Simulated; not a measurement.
# TiO2 (Rutile, P4_2/mnm): from the cell to its phonons, part 2 of 3

Aim: the vibrations of TiO2 (Rutile, P4_2/mnm), their spectra, and whether the structure is stable.

DFT PBE, scalar-relativistic, plane waves, PAW.

So far: Starting point; Relaxation. The relaxed cell has a = 4.643, c = 2.964 Å (conventional setting).

### 3. Relaxing to small forces for the phonons

Phonons need a cell at rest on their own settings, so the relaxation is repeated with tight tolerances on forces and stress, using the mesh and the filling of the phonon run that follows.

input.yaml reads:

```yaml
crystal:
  lattice:
    - [4.6432563643, 0.0, 0.0]
    - [0.0, 4.6432563643, 0.0]
    - [0.0, 0.0, 2.963903065]
  atoms:
    - { symbol: Ti, position: [0.0, 0.0, 0.0] }
    - { symbol: Ti, position: [0.5, 0.5, 0.5] }
    - { symbol: O, position: [0.3051283178, 0.3051283178, 0.0] }
    - { symbol: O, position: [0.1948716822, 0.8051283178, 0.5] }
    - { symbol: O, position: [0.6948716822, 0.6948716822, 0.0] }
    - { symbol: O, position: [0.8051283178, 0.1948716822, 0.5] }
kpoints:
  mp_grid: { grid: [6, 6, 8] }
hamiltonian:
  xc: pbe
scf:
  occupations: { method: fixed }
output:
  forces: true
  stress: true
  eigenvalues: true
  write_density: true
  write_potential: true
  elf: true
  volumetric_format: npy
relax:
  adjacent_minimum: "off"
  f_tol: 0.001
  max_steps: 60
  cell: { stress_tol: 0.01 }
```

Launch:

```sh
$ dft run input.yaml --threads 4 --pin off --max-ram 14336MiB --backend cpu --events-out ev --progress --plain --runs-dir out
```

Numbers of over 12 decimals in the logs are rounded to 6 here.

What it wrote:

```text
[...]
Crystal: 6 atoms, lattice volume = 63.901 Å³
Basis set: ecut = 420 eV, 1241 PW (Γ), exchange–correlation on 64×64×40 points (8 copies of the dense FFT grid, shifted against one another)
Bands: 30, of which v1, the nominal top of the filled ones, is band 24 counted from 1 (23 counted from 0)
Symmetry: 16 space group operations
[...]
k-points: 50 of 288
[...]
cell:  # Å, volume = 63.9039 Å³
    - [4.643409, 0, 0.0]
    - [0.0, 4.643409, 0.0]
    - [0.0, 0.0, 2.963833]
  atoms:
    - { symbol: Ti, position: [0, 0, 0.0] }
    - { symbol: Ti, position: [0.5, 0.5, 0.5] }
    - { symbol: O, position: [0.305125, 0.305125, 0.0] }
    - { symbol: O, position: [0.194875, 0.805125, 0.5] }
    - { symbol: O, position: [0.694875, 0.694875, 0.0] }
    - { symbol: O, position: [0.805125, 0.194875, 0.5] }
[key lines of the parts left out:]
SCF converged after 7 iterations
Free energy (F): -7277.305152 eV
Fermi energy:    8.760844 eV
P = ⅓ Tr σ = 0.0035 GPa (0.035 kbar)
```

Wall time 4.9 s (4 threads of Arm Neoverse V1, shared host); peak memory 0.42 GiB.

Little changed from the start: no atom moved by 0.005 Å and no cell edge by 0.1 %.

This step gave:

- pressure: 0.003522 GPa
- gap on the k-mesh: 1.859 eV
- direct gap on mesh: 1.859 eV

Electrostatic potential energy in the ab plane at fractional z = 0.000, with atoms of Ti and O within 0.2 Å of it. With pseudopotentials it is smooth inside the atoms' cores, unlike the true potential.

Ten even steps from '0' (-35 eV) to '9' (15 eV), each cell a mean:
```
01379999998621
23689999988752
56899999733676
88999998300388
99999998300389
99999998633799
99999988888999
99975688999999
99720169999999
99600059999999
78720279999987
34676799999863
12489999998631
01379999998520
```
Columns run along a (4.6 Å; values clipped at the 3rd and 97th percentile), rows up along b (4.6 Å). Atoms in or near the plane, at fractional coordinates: Ti at (0.00, 0.00), O at (0.31, 0.31), O at (0.69, 0.69).

Valence density in the ab plane at fractional z = 0.000, with atoms of Ti and O within 0.2 Å of it. It is the smooth field of the valence electrons, not physical close to the nuclei.

Values in units of 1e0 e/Å³, 14 rows by 14 columns, each cell a mean:
```
8.4 5.3 1.4 0.2 0.1 0.0 0.0 0.1 0.1 0.2 0.2 0.5 2.8 7.1
3.5 1.9 0.5 0.1 0.1 0.0 0.1 0.1 0.4 0.7 0.8 0.6 1.2 2.8
0.5 0.3 0.2 0.1 0.1 0.1 0.1 0.4 1.2 2.7 2.9 1.4 0.6 0.5
0.1 0.1 0.1 0.1 0.1 0.1 0.2 0.7 2.8 6.1 6.3 2.9 0.8 0.2
0.1 0.1 0.1 0.1 0.1 0.1 0.2 0.7 2.7 5.8 6.1 2.7 0.7 0.2
0.0 0.0 0.1 0.1 0.1 0.1 0.2 0.5 1.3 2.7 2.8 1.2 0.4 0.1
0.0 0.1 0.1 0.3 0.4 0.3 0.3 0.3 0.5 0.7 0.7 0.4 0.1 0.1
0.0 0.1 0.4 1.1 1.8 1.3 0.6 0.3 0.2 0.2 0.2 0.1 0.1 0.0
0.1 0.3 1.0 3.4 5.3 3.8 1.3 0.3 0.1 0.1 0.1 0.1 0.0 0.0
0.1 0.4 1.4 4.8 7.1 5.3 1.8 0.4 0.1 0.1 0.1 0.1 0.1 0.1
0.2 0.4 1.1 3.1 4.8 3.4 1.1 0.3 0.1 0.1 0.1 0.1 0.1 0.2
1.8 1.1 0.7 1.1 1.4 1.0 0.4 0.1 0.1 0.1 0.1 0.2 0.5 1.4
6.6 4.0 1.1 0.4 0.4 0.3 0.1 0.1 0.0 0.1 0.1 0.3 1.9 5.3
9.6 6.6 1.8 0.2 0.1 0.1 0.0 0.0 0.0 0.1 0.1 0.5 3.5 8.4
```
Columns run along a (4.6 Å), rows up along b (4.6 Å). Atoms in or near the plane, at fractional coordinates: Ti at (0.00, 0.00), O at (0.31, 0.31), O at (0.69, 0.69).

ELF in the ab plane at fractional z = 0.000, with atoms of Ti and O within 0.2 Å of it. It is the smooth field of the valence electrons, not physical close to the nuclei.

Ten even steps from '0' (0.02) to '9' (0.80), each cell a mean:
```
36400000242265
65100004798436
21000017999942
00000039966982
00000028966994
00011115999972
00356522589740
03899962123100
16997895100000
16984796100000
03898995100000
53389983000014
67336630000156
06501100000263
```
Columns run along a (4.6 Å), rows up along b (4.6 Å). Atoms in or near the plane, at fractional coordinates: Ti at (0.00, 0.00), O at (0.31, 0.31), O at (0.69, 0.69).

The largest force component left is 0.40 meV/Å and the pressure is 0.004 GPa, within the tolerances set. The cell now holds 10.65 Å³/atom.

### 4. Linear response at the zone centre

The zone centre comes first: it holds the modes that light can see, as far as symmetry allows. No field response is asked.

input.yaml reads:

```yaml
crystal:
  lattice:
    - [4.6434090544, 0.0, 0.0]
    - [0.0, 4.6434090544, 0.0]
    - [0.0, 0.0, 2.9638325147]
  atoms:
    - { symbol: Ti, position: [0.0, 0.0, 0.0] }
    - { symbol: Ti, position: [0.5, 0.5, 0.5] }
    - { symbol: O, position: [0.3051253062, 0.3051253062, 0.0] }
    - { symbol: O, position: [0.1948746938, 0.8051253062, 0.5] }
    - { symbol: O, position: [0.6948746938, 0.6948746938, 0.0] }
    - { symbol: O, position: [0.8051253062, 0.1948746938, 0.5] }
kpoints:
  mp_grid: { grid: [6, 6, 8] }
hamiltonian:
  xc: pbe
scf:
  occupations: { method: fixed }
output:
  eigenvalues: true
phonons:
  method: dfpt
```

What it wrote:

```text
zone centre: on kpoints.mp_grid the ground state, and the responses unless they are solved on pairs of k-points, stand on 100 of the mesh's 288 k-points, reduced under 2 symmetry operations, with k and −k counted as one. Each operation leaves every solved displacement unchanged or reverses it
[...]
Crystal: 6 atoms, lattice volume = 63.904 Å³
Basis set: ecut = 420 eV, 1241 PW (Γ), exchange–correlation on 64×64×40 points (8 copies of the dense FFT grid, shifted against one another)
Bands: 30, of which v1, the nominal top of the filled ones, is band 24 counted from 1 (23 counted from 0)
Symmetry: 16 space group operations
k-points: 100 of 288 (irreducible under 2 space group operations, time reversal used)
[...]
SCF iter   1: F=—  HF=-7277.304071 eV  |F-HF|=—  |Δ(HF+E_count)|=         —  Δρ=2.28e-3  dr2=2.16e-3  ethr=1.77e-3  ⟨swp⟩=3.7  Hψ=11164  notcnv=0  defer=225
[...]
SCF iter   8: F=-7277.305152 eV  HF=-7277.305152 eV  |F-HF|=1.32e-10  |Δ(HF+E_count)|=   5.00e-9  Δρ=3.91e-7  dr2=7.08e-11  ethr=1.00e-12  ⟨swp⟩=9.9  Hψ=18164  notcnv=0
SCF 1 converged in 8 iterations: F = -7277.305152 eV  dr2 = 7.08e-11
[...]
DFPT response loops at Γ: preconditioner auto → Resta (q_TF=auto, 2.601 Å⁻¹)  ε∞=5.7 (no band partly filled); β = 1.00, the filter's whole step (`scf.mixing.beta` (0.50) is not read by the response loops at its default; to damp them type it under 1.00, their step now; it binds the ground state too); Broyden in place of MSR1
SCF converged after 8 iterations
Free energy (F): -7277.305152 eV
[...]
Internal energy: -7277.305152 eV  (E = F + TS)
E sigma→0 (E₀):  -7277.305152 eV
Fermi energy:    8.760843 eV
[...]
--- Band table (eV; the first three rows and the last of 100) ---
  k-point 0: bands = [... 20 lower, 8.0999, 8.3339, 8.3339, 8.7608, 10.6203, 10.9048, 11.1734, 11.2493, ... 2 higher]
  k-point 1: bands = [... 20 lower, 7.4831, 8.0337, 8.0337, 8.6973, 10.9791, 11.0463, 11.0677, 11.4377, ... 2 higher]
  k-point 2: bands = [... 20 lower, 7.0267, 7.3193, 7.3193, 8.3546, 10.9643, 11.2866, 11.5658, 11.8505, ... 2 higher]
  k-point 99: bands = [... 20 lower, 7.5530, 7.5530, 8.0948, 8.0948, 11.3166, 11.3166, 11.9303, 11.9303, ... 2 higher]
--- Phonons (Γ-DFPT): 4 representative perturbations + reference, on 100 of 288 k-points (Σ response iterations 16) ---
  k mesh reduced under 2 symmetry operations, with k and −k counted as one. Each operation leaves every solved displacement unchanged or reverses it
  ASR residual: 1.418e-4 → 0.000e0 eV/Å²; symmetrization residual: 3.536e-6 eV/Å²
  ASR residual per site (eV/Å²): 1.14e-4 1.14e-4 1.42e-4 1.42e-4 1.42e-4 1.42e-4
  Γ frequencies (cm⁻¹): -107.16 -74.42 -74.42 -37.74 0.00 0.00 0.00 150.13 354.56 354.56 356.04 417.31 428.96 428.96 469.19 469.19 566.69 770.67
  non-analytic LO–TO correction: not included (Born effective charges unavailable; polar crystals: no LO–TO splitting at Γ)
```

Elapsed: 26 s, on 4 threads; peak memory 0.93 GiB.

Reading the cycles: dr2 is the Hartree energy of the density residual (eV), the measure of convergence; HF is the Harris–Foulkes estimate of the energy, which meets the free energy F at convergence.

Numbers from this step:

| Quantity | Value |
| --- | --- |
| sum-rule residual before enforcement | 1.42e-4 eV/Å² |
| point group | 4/mmm |
| highest optical mode at the zone centre (no LO-TO term) | 770.7 cm⁻¹ |
| lowest optical zone-centre mode | -107.2 cm⁻¹ |

Without the LO-TO term. Patterns of degenerate modes are one choice out of their space. The modes at Γ (shares of kinetic energy by element, %) (negative means imaginary):

```csv
mode,frequency (cm⁻¹),symmetry,Ti %,O %
1,-107.2,A2u,40,60
2,-74.4,Eu,45,55
3,-74.4,Eu,45,55
4,-37.7,B1u,100,0
5,0.0,acoustic,60,40
6,0.0,acoustic,60,40
7,0.0,acoustic,60,40
8,150.1,B1g,0,100
9,354.6,Eu,43,57
10,354.6,Eu,43,57
11,356.0,B1u,0,100
12,417.3,A2g,0,100
13,429.0,Eg,0,100
14,429.0,Eg,0,100
15,469.2,Eu,52,48
16,469.2,Eu,52,48
17,566.7,A1g,0,100
18,770.7,B2g,0,100
```

Displacements in mode 1 (-107.2 cm⁻¹), the largest set to 1:
```
Ti1  0.00  0.00  0.67
Ti2  0.00  0.00  0.67
O3   0.00  0.00 -1.00
O4   0.00  0.00 -1.00
O5   0.00  0.00 -1.00
O6   0.00  0.00 -1.00
```

Displacements in mode 17 (566.7 cm⁻¹), the largest set to 1:
```
Ti1  0.00  0.00  0.00
Ti2  0.00  0.00  0.00
O3  -1.00 -1.00  0.00
O4   1.00 -1.00  0.00
O5   1.00  1.00  0.00
O6  -1.00  1.00  0.00
```

Before it was imposed, the acoustic sum rule was missed by 1.4e-4 eV/Å². Small misses are needed for a sound result but don't prove that mesh and cutoff are converged. The lowest optical mode is imaginary, 107.2i cm⁻¹, so the energy falls along it.

(Part 2 of 3 ends here.)

[Logs are printed without paths, hosts, clocks, repeated set-up lines and the standing remarks that a program may print on its own settings, such as how far it seeks lower states.]

[Hosts, paths, dates, database ids (printed as entryN), source tags and the programs' standing remarks are cut or masked in the printed files.]
